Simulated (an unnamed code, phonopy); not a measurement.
# Grüneisen parameters and expansion of TaC (Fm-3m), part 4 of 4

Aim: how the vibrations of TaC shift with volume, and the expansion that follows.

unnamed code; DFT LDA, scalar-relativistic, plane waves, PAW; PAW set soft_1.

So far. Step 14 (Single point at a scaled cell, V/V0 1.05): The run ends at a pressure of -15.84 GPa. Step 15 (Phonons, V/V0 1.05): No mode is imaginary beyond numerical noise at the solved wavevectors. The highest zone-centre mode (no LO–TO term) moved by -9.4 % for a volume change of +5.0 %.

The database entry behind the starting cell differs from later determinations by our own check (0.1 to 0.3 % short, probably kX units), so it need not match the best structure at ambient conditions.

**16. Mode Grüneisen parameters**

This step: DFT LDA, scalar-relativistic, plane waves, PAW; PAW set soft_1 (phonopy 4.10.0).

Numbers from this step:

```yaml
share_of_modes_with_a_negative_grueneisen_parameter: 0
```

Mean Grüneisen, by row:

```
T (K)  heat-capacity-weighted mean  root mean square
   50                        2.116             2.246
  100                        2.056             2.164
  200                        1.952             2.048
  300                        1.883             1.969
  500                        1.833             1.913
  800                        1.814              1.89
```

The mean mode Grueneisen parameter by wavenumber:

```
wavenumber (cm⁻¹)  mean mode Grueneisen parameter
               12                               -
               35                           0.878
               59                            1.04
               82                            1.33
              106                            2.74
              130                            2.25
              153                            1.83
              177                            1.76
              200                               -
              224                               -
              247                               -
              271                               -
              295                               -
              318                               -
              342                               -
              365                               -
              389                               -
              412                               -
              436                               -
              460                               -
              483                               -
              507                               -
              530                               -
              554                               -
              577                            1.84
              601                            1.71
              624                             1.6
              648                             1.5
              672                            1.42
              695                            1.38
```

Volume series, by row:

```
 V/V0  V (Å³/atom)  pressure (GPa)  E - E0 (meV/atom)  gap (eV)  zero-point energy (meV/atom)  lowest on the path (cm⁻¹)  highest at Gamma without the LO-TO term (cm⁻¹)
 0.97        10.43           11.68              11.48         0                         75.99                          0                                             608
0.985        10.59           5.611              2.804         0                         74.17                          0                                             591
    1        10.75               0                  0         0                         72.37                          0                                           574.3
1.015        10.91          -5.193              2.634         0                          70.6                          0                                           557.9
 1.03        11.07          -9.996              10.29         0                         68.86                          0                                           541.7
 1.05        11.29          -15.84              27.67         0                         66.57                          0                                           520.4
```

The optical frequency at Gamma without the LO-TO term, mode 4 by V/V0:

```
  V/V0  optical frequency at Gamma without the LO-TO term, mode 4 (cm⁻¹)
0.9700                                                               608
0.9850                                                               591
1.0000                                                               574
1.0150                                                               558
1.0300                                                               542
1.0500                                                               520
```

Grüneisen at points, by row:

```
point  branch  frequency (cm⁻¹)  mode Grüneisen parameter
    Γ       4             574.3                      1.92
    X       1             156.1                      1.24
    X       3             180.8                      1.77
    X       4             609.9                       1.7
    X       6             646.3                      1.54
    U       1             143.9                      2.05
    U       2             171.4                      1.78
    U       4             614.5                       1.6
    U       5             633.7                      1.54
    U       6             645.1                       1.5
    K       1             143.9                      2.05
    K       2             171.4                      1.78
    K       4             614.5                       1.6
    K       5             633.7                      1.54
    K       6             645.1                       1.5
    L       1               100                      4.05
    L       3             153.9                      2.64
    L       4               647                      1.52
    L       6             706.7                      1.34
    W       1             143.4                      2.58
    W       2             169.9                      1.45
    W       4             614.6                      1.63
    W       6             650.5                      1.43
```

**17. Free-energy fit**

This step gave:

- volume expansion coefficient at 300 K: 15.4 1e-6/K
- isothermal bulk modulus at 300 K: 346.7 GPa
- C_P at 300 K: 18.33 J/mol-atom/K
- Grüneisen parameter at 300 K: 1.918

Table of energy (each curve on its own zero) by volume; values in meV/atom:

```
volume (Å³/atom)  static  F at 0 K  F at 300 K  F at 1300 K
          10.426    11.5      16.0        18.5         35.1
          10.587     2.8      5.55        7.12         17.4
          10.748       0      0.95        1.57         5.47
          10.909    2.63      1.81        1.44        -1.23
          11.071    10.3      7.72        6.31        -3.12
          11.286    27.7      22.8        19.9         1.19
```

Phonopy-qha, vinet fit of F(V) at each temperature; no electronic free energy. Qha vinet, by row:

```
T (K)  fitted volume (Å³/atom)  alpha_V (1e-6/K)  B_T (GPa)  C_P (J/mol-atom/K)  Grueneisen
  100                    10.81               8.1      352.8               8.989       2.067
  150                    10.81             10.49      351.6               11.84       2.036
  200                    10.82             12.41      350.1               14.35       1.983
  250                    10.82             14.06      348.5               16.55       1.943
  300                    10.83              15.4      346.7               18.33       1.918
  350                    10.84             16.47      344.9               19.72       1.902
  400                    10.85             17.32      342.9               20.79       1.892
  450                    10.86             18.01        341               21.63       1.886
  500                    10.87             18.59        339               22.29       1.883
  550                    10.88             19.07        337               22.82       1.882
  600                    10.89              19.5      334.9               23.25       1.883
  650                     10.9             19.87      332.8               23.61       1.884
  700                    10.91             20.22      330.7               23.92       1.886
  750                    10.92             20.53      328.6               24.18       1.889
  800                    10.93             20.83      326.4               24.42       1.892
  850                    10.95             21.11      324.3               24.62       1.895
  900                    10.96             21.39      322.1               24.81       1.899
  950                    10.97             21.65      319.8               24.98       1.904
 1000                    10.98             21.91      317.6               25.13       1.908
 1050                    10.99             22.17      315.3               25.28       1.913
 1100                    11.01             22.42      313.1               25.41       1.918
 1150                    11.02             22.68      310.8               25.54       1.923
 1200                    11.03             22.93      308.4               25.67       1.928
 1250                    11.04             23.19      306.1               25.79       1.933
```

Volume expansion coefficient, phonopy-qha, Vinet against temperature:

temperature (K), volume expansion coefficient, phonopy-qha, Vinet (1e-6/K) and a bar from the least value:
```
       75        6.2 
      125        9.4 ######
      200       12.4 ###########
      250       14.1 ##############
      300       15.4 ################
      350       16.5 ##################
      425       17.7 ####################
      475       18.3 #####################
      525       18.8 ######################
      600       19.5 #######################
      650       19.9 ########################
      700       20.2 #########################
      750       20.5 #########################
      825       21.0 ##########################
      875       21.2 ##########################
      925       21.5 ###########################
     1000       21.9 ############################
     1050       22.2 ############################
     1100       22.4 ############################
     1150       22.7 #############################
     1225       23.1 ##############################
     1275       23.3 ##############################
```

The fit gives a volume expansion of 15.4 × 10⁻⁶/K at 300 K.

**18. Outcome**

* volume expansion coefficient at 300 K: 15.4 1e-6/K
* isothermal bulk modulus at 300 K: 346.7 GPa
* C_P at 300 K: 18.33 J/mol-atom/K
* Grüneisen parameter at 300 K: 1.918
* mean mode Grüneisen parameter at 300 K: 1.88

What this shows: Near room temperature TaC expands by 15.4 × 10⁻⁶/K in volume by LDA, with C_P = 18.3 J/(mol K) per mole of atoms and B_T = 347 GPa. C_P at room temperature is 73 % of the classical 3R an atom, so the stiffest modes are still partly frozen out. The fit leaves out the electrons' free energy, which adds to C_P and to the expansion of a metal at high temperature. The heat-capacity-weighted Grüneisen parameter goes from 2.12 at 50 K to 1.81 at 800 K. Weighting γ by the density of states and each mode's heat capacity at 300 K, modes below 240 cm⁻¹ give about 72 % of the sum of γC that drives the expansion, those up to 470 cm⁻¹ 0 % and the rest 28 %. Among the labelled points γ is largest for branch 1 at L (100 cm⁻¹, 4.0) and smallest for branch 1 at X (156 cm⁻¹, 1.2). The PAW files were made for PBE and are used here under another functional, for which the program regenerates the frozen cores.

Measured cost of this study's runs, whether or not they are used above (unnamed code, LDA, TaC, 2 atoms, cutoff 420 eV), all on 8 threads of Arm Neoverse V1, shared host:

| run | k-mesh | q-mesh | runs | wall time |
| --- | --- | --- | --- | --- |
| SCF | 8×8×8 | – | 1 | 0.91 s |
| cell relaxation | 16×16×16 | – | 2 | 1.9 to 2.7 s each |
| DFPT phonons | 16×16×16 | 4×4×4 | 6 | 2.3 to 2.4 min each |
| SCF | 16×16×16 | – | 5 | 0.63 to 1.3 s each |

[Logs are printed without paths, hosts, clocks, repeated set-up lines and the standing remarks that a program may print on its own settings, such as how far it seeks lower states.]

[Hosts, paths, dates, database ids (printed as entryN), source tags and the programs' standing remarks are cut or masked in the printed files.]

[A step with changed settings may run another functional than the one named; its input shows which.]

[Of the runs on displaced cells, only some may be shown.]
